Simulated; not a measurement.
# NaWO3: which magnetic order is lowest, part 2 of 2

Wanted: the moments of NaWO3 and the energy of each order that was tried.

Plane-wave spin-polarised DFT; first run at r²SCAN with U = 0.75 eV on W d; each input names its own settings.

So far. Step 2 (Run 1 (ferro +)): The run ends non-magnetic by the rule used here (no moment over 0.15 μB; the largest is 0.017).

The database entry behind the starting cell is an old determination (1949), so it need not match the best structure at ambient conditions.

### 3. Order 2, typed as antiferro q=(1/2,1/2,1/2) +−

Level of this step: r²SCAN with U = 0.75 eV on W d; plane-wave spin-polarised DFT, collinear, default PAW files, self-consistent single point.

Wavevectors q are in fractions of the reciprocal vectors of the first cell as typed.

Opposed moments come next; the k mesh has the same density, so that energies compare.

The cell is doubled to 10 atoms to hold this order.

File input.yaml:

```yaml
crystal:
  lattice:
    - [7.72, 0.0, 0.0]
    - [3.86, 3.86, 0.0]
    - [3.86, 0.0, 3.86]
  atoms:
    - { symbol: Na, position: [0.0, 0.0, 0.0] }
    - { symbol: Na, position: [0.5, 0.0, 0.0] }
    - { symbol: W, position: [0.75, 0.5, 0.5], spin: 1.0 }
    - { symbol: W, position: [0.25, 0.5, 0.5], spin: -1.0 }
    - { symbol: O, position: [0.0, 0.5, 0.0] }
    - { symbol: O, position: [0.5, 0.5, 0.0] }
    - { symbol: O, position: [0.5, 0.5, 0.5] }
    - { symbol: O, position: [0.0, 0.5, 0.5] }
    - { symbol: O, position: [0.0, 0.0, 0.5] }
    - { symbol: O, position: [0.5, 0.0, 0.5] }
magnetization:
  spin_polarized: true
kpoints:
  mp_grid: { grid: [4, 8, 8] }
hamiltonian:
  xc: r2scan
  hubbard:
    sites: [{ species: W, l: d, u_eff: 0.75 }]
    projectors: ortho-atomic
scf:
  occupations: { method: fermi_dirac, width: 0.05 }
checkpoint:
  write: ground.run
  compress: false
  write_wavefunctions: false
  write_every: 100000
```

Launch:

```console
dft run input.yaml --threads 4 --pin off --max-ram 8192MiB --backend cpu --events-out ev --progress --plain --runs-dir out
```

Numbers of over 12 decimals in the logs are rounded to 6 here.

The program printed:

```text
[...]
Crystal: 10 atoms, lattice volume = 115.025 Å³
Basis set: ecut = 500 eV, 2891 PW (Γ), exchange–correlation on 240×160×160 points (64 copies of the dense FFT grid, shifted against one another)
Bands: 52, of which v1, the nominal top of the filled ones, is band 41 counted from 1 (40 counted from 0)
Symmetry: 48 space group operations
[...]
k-points: 19 of 256
[...]
Starting moments: Σ|m| = 2 μB on 2 of 10 sites
Starting magnetic order: antiferromagnet; a translation exchanges its spin sublattices: spin-degenerate at every k-point
[...]
SCF iter   1: F=—  HF=-27192.769167 eV  |F-HF|=—  |Δ(HF+E_count)|=         —  Δρ=6.40e-2 (↑6.40e-2 ↓6.40e-2)  dr2=1.64e1  dr2_τ=4.16e-1  dr2_m=4.89e-1  M=0.000 μB ∫|m|=0.588 μB  β_m=0.30  ethr=3.10e-3  ⟨swp⟩=5.9  Hψ=3631  notcnv=0  defer=3
[...]
SCF iter  17: F=-27188.831370 eV  HF=-27188.831370 eV  |F-HF|=8.40e-10  |Δ(HF+E_count)|=   4.09e-9  Δρ=4.57e-7 (↑4.57e-7 ↓4.57e-7)  dr2=1.68e-9  dr2_τ=8.02e-12  dr2_m=5.20e-11  M=0.000 μB ∫|m|=0.000 μB  ethr=1.31e-11  ⟨swp⟩=1.0  Hψ=2448  notcnv=0
SCF 1 converged in 17 iterations: F = -27188.831370 eV  dr2 = 1.68e-9
[...]
Starting moments: Σ|m| = 8 μB on 2 of 10 sites
SCF iter   1: F=-27180.287193 eV  HF=-27187.812745 eV  |F-HF|=7.53e0  |Δ(HF+E_count)|=         —  Δρ=1.07e-1 (↑1.07e-1 ↓1.07e-1)  dr2=1.62e1  dr2_τ=1.34e0  dr2_m=8.35e0  M=0.000 μB ∫|m|=2.050 μB  β_m=0.30  ethr=3.10e-3  ⟨swp⟩=5.9  Hψ=6919  notcnv=0  defer=44
[...]
SCF iter  17: F=-27188.831370 eV  HF=-27188.831370 eV  |F-HF|=8.03e-9  |Δ(HF+E_count)|=   2.28e-8  Δρ=1.36e-6 (↑1.36e-6 ↓1.36e-6)  dr2=1.68e-8  dr2_τ=1.11e-10  dr2_m=7.02e-11  M=-0.000 μB ∫|m|=0.000 μB  ethr=6.63e-11  ⟨swp⟩=1.0  Hψ=4941  notcnv=0
SCF 2 converged in 17 iterations: F = -27188.831370 eV  dr2 = 1.68e-8
WARN: the starting moments were not kept: the SCF closed with an absolute magnetisation of 1.1e-5 μB, where they sum to 2 μB in size (2 sites). That is at most 0.1 of that sum. Measured as dr2_m measures the in/out step, that magnetisation stands 1.9e-11 eV from none, at or under the dr2_threshold of 1.0e-7 eV: it is no larger than a step whose dr2_m would equal this threshold. The system may hold no moment; this SCF [...]
SCF converged after 17 iterations
Magnetization: 0.0000 μB (41.0000 up, 41.0000 down)
Absolute magnetization: 0.0000 μB (∫|ρ↑−ρ↓|, with the PAW one-centre terms)
[...]
Per-site moments (μB) at R_I (Å): [(3.8924397360640784e-17, 1.125891), (-3.892439736064084e-17, 1.125891), (-2.448043060700871e-6, 0.796125), (2.4480430607008736e-6, 0.796125), (-1.0597228495207741e-17, 0.796125), (1.0597228495207733e-17, 0.796125), (1.726282646020516e-17, 0.796125), (-1.72628300881159e-17, 0.796125), (1.8572331789297456e-17, 0.796125), (-1.857233178929747e-17, 0.796125)]
Free energy (F): -27188.831370 eV
[...]
Internal energy: -27188.803036 eV  (E = F + TS)
E sigma→0 (E₀):  -27188.817203 eV
Entropy (-TS):   -0.028334 eV (-2.833 meV/atom)
Fermi energy:    11.627243 eV
[...]
--- Band table (eV; the first three rows and the last of 38) ---
  k-point 0 ↑: bands = [... 37 lower, 8.0958, 8.0958, 8.0958, 9.9164, 9.9164, 9.9164, 14.0528, 14.4999, ... 7 higher]
  k-point 1 ↑: bands = [... 37 lower, 7.9388, 7.9388, 8.0928, 9.9285, 10.4932, 10.4932, 14.2022, 14.2022, ... 7 higher]
  k-point 2 ↑: bands = [... 37 lower, 7.4421, 7.4421, 8.0855, 9.9580, 11.6327, 11.6327, 13.6372, 13.6372, ... 7 higher]
  k-point 18 ↓: bands = [... 37 lower, 7.1333, 7.4519, 7.4519, 12.2761, 12.2761, 12.5891, 12.5891, 12.5892, ... 7 higher]
Occupation matrices written to <dir>
```

Wall time 24 s (4 threads of Intel Xeon 6975P-C (Granite Rapids), shared host); peak memory 1.2 GiB.

The site moment vanishes on all atoms.

The run ends non-magnetic by the rule used here (no moment over 0.15 μB; the largest is 0.000).

### 4. Run 3 (antiferro q=(0,0,1/2) +−)

The density is converged from the given moments; the state reached depends on that start.

The cell is doubled to 10 atoms to hold this order.

This run holds the same structure in another cell (a 7.720 → 3.860 Å, b 5.459 → 3.860 Å, c 5.459 → 7.720 Å, α 60.0 → 90.0°, β 45.0 → 90.0°, γ 45.0 → 90.0°).

input.yaml, the sections that differ from step 3:

```yaml
crystal:
  lattice:
    - [3.86, 0.0, 0.0]
    - [0.0, 3.86, 0.0]
    - [0.0, 0.0, 7.72]
  atoms:
    - { symbol: Na, position: [0.0, 0.0, 0.0] }
    - { symbol: Na, position: [0.0, 0.0, 0.5] }
    - { symbol: W, position: [0.5, 0.5, 0.25], spin: 1.0 }
    - { symbol: W, position: [0.5, 0.5, 0.75], spin: -1.0 }
    - { symbol: O, position: [0.5, 0.5, 0.0] }
    - { symbol: O, position: [0.5, 0.5, 0.5] }
    - { symbol: O, position: [0.0, 0.5, 0.25] }
    - { symbol: O, position: [0.0, 0.5, 0.75] }
    - { symbol: O, position: [0.5, 0.0, 0.25] }
    - { symbol: O, position: [0.5, 0.0, 0.75] }
kpoints:
  mp_grid: { grid: [8, 8, 4] }
# magnetization, hamiltonian, scf, checkpoint: as in step 3
```

The program printed:

```text
[...]
Crystal: 10 atoms, lattice volume = 115.025 Å³
Basis set: ecut = 500 eV, 2881 PW (Γ), exchange–correlation on 120×120×240 points (64 copies of the dense FFT grid, shifted against one another)
Bands: 52, of which v1, the nominal top of the filled ones, is band 41 counted from 1 (40 counted from 0)
Symmetry: 16 space group operations
[...]
k-points: 45 of 256
[...]
Free energy (F): -27188.831386 eV
[...]
Internal energy: -27188.803665 eV  (E = F + TS)
E sigma→0 (E₀):  -27188.817525 eV
Entropy (-TS):   -0.027722 eV (-2.772 meV/atom)
Fermi energy:    11.625577 eV
[...]
Occupation matrices written to <dir>
[key lines of the parts left out:]
SCF converged after 25 iterations
Magnetization: 0.0000 μB (41.0000 up, 41.0000 down)
```

Run time: 46 s. Hardware: 4 threads; peak memory 1.3 GiB; 2.9 min of CPU time.

Site moment by atom:

```
atom  site moment (μB)
 Na1            0.0000
 Na2            0.0000
  W3            0.0220
  W4           -0.0220
  O5            0.0000
  O6            0.0000
  O7           -0.0003
  O8            0.0003
  O9           -0.0003
 O10            0.0003
```

The run ends non-magnetic by the rule used here (no moment over 0.15 μB; the largest is 0.022).

### 5. Run 4 (antiferro q=(0,1/2,1/2) +−)

The cell is doubled to 10 atoms to hold this order.

This run holds the same structure in another cell (b 3.860 → 7.720 Å, c 7.720 → 5.459 Å, α 90.0 → 45.0°).

input.yaml, the sections that differ from step 4:

```yaml
crystal:
  lattice:
    - [3.86, 0.0, 0.0]
    - [0.0, 7.72, 0.0]
    - [0.0, 3.86, 3.86]
  atoms:
    - { symbol: Na, position: [0.0, 0.0, 0.0] }
    - { symbol: Na, position: [0.0, 0.5, 0.0] }
    - { symbol: W, position: [0.5, 0.0, 0.5], spin: 1.0 }
    - { symbol: W, position: [0.5, 0.5, 0.5], spin: -1.0 }
    - { symbol: O, position: [0.5, 0.25, 0.0] }
    - { symbol: O, position: [0.5, 0.75, 0.0] }
    - { symbol: O, position: [0.0, 0.0, 0.5] }
    - { symbol: O, position: [0.0, 0.5, 0.5] }
    - { symbol: O, position: [0.5, 0.75, 0.5] }
    - { symbol: O, position: [0.5, 0.25, 0.5] }
kpoints:
  mp_grid: { grid: [8, 4, 8] }
# magnetization, hamiltonian, scf, checkpoint: as in step 4
```

The program printed:

```text
[...]
Crystal: 10 atoms, lattice volume = 115.025 Å³
Basis set: ecut = 500 eV, 2911 PW (Γ), exchange–correlation on 120×240×160 points (64 copies of the dense FFT grid, shifted against one another)
Bands: 52, of which v1, the nominal top of the filled ones, is band 41 counted from 1 (40 counted from 0)
Symmetry: 16 space group operations
[...]
k-points: 45 of 256
[...]
k-point 0 ↑: bands = [... 37 lower, 7.2208, 7.2208, 8.0753, 9.9164, 9.9164, 9.9164, 13.1160, 13.1160, ... 7 higher]
  k-point 1 ↑: bands = [... 37 lower, 7.1512, 7.1512, 7.9325, 9.9285, 10.4933, 10.4933, 12.6964, 13.1109, ... 7 higher]
  k-point 2 ↑: bands = [... 37 lower, 7.1285, 7.1285, 7.4810, 9.9580, 11.6328, 11.6328, 11.6784, 13.0989, ... 7 higher]
  k-point 44 ↓: bands = [... 37 lower, 7.2580, 7.6088, 7.6088, 12.5108, 12.5108, 13.5264, 13.5264, 13.7096, ... 7 higher]
Occupation matrices written to <dir>
[key lines of the parts left out:]
SCF converged after 24 iterations
Magnetization: 0.0000 μB (41.0000 up, 41.0000 down)
Free energy (F): -27188.831371 eV
Fermi energy:    11.627271 eV
```

Elapsed: 53 s, on 4 threads; peak memory 1.5 GiB; 3.3 min of CPU time.

The run ends non-magnetic by the rule used here (no moment over 0.15 μB; the largest is 0.000).

### 6. Results

```json
{
  "lowest state found": "non-magnetic",
  "starts that kept a moment": "0 of 4"
}
```

What this shows: None of the 4 starts keeps a moment, so these runs find no magnetism at this level; orders in larger cells may still exist. The runs' energies spread over 0.0017 meV an atom.

What this leaves open: Only free energies at a smearing of 0.05 eV are compared; with states at the Fermi level the differences shift at zero width. Only the starts of this study were tried; further patterns, canted and longer-period orders are not in the ranking. The cell is a database entry; whether it is the phase that this substance takes at low temperature was not checked, so the results belong to this structure alone.

[Logs and program files are shortened in this print: banners, set-up blocks, solver, clock and traceback lines can be left out without a mark of their own.]

[Logs are printed without paths, hosts, clocks, repeated set-up lines and the standing remarks that a program may print on its own settings, such as how far it seeks lower states.]

[Hosts, paths, dates, database ids (printed as entryN), source tags and the programs' standing remarks are cut or masked in the printed files.]

[Where a cell is said to come from a database of computed structures, the database is the Materials Project.]
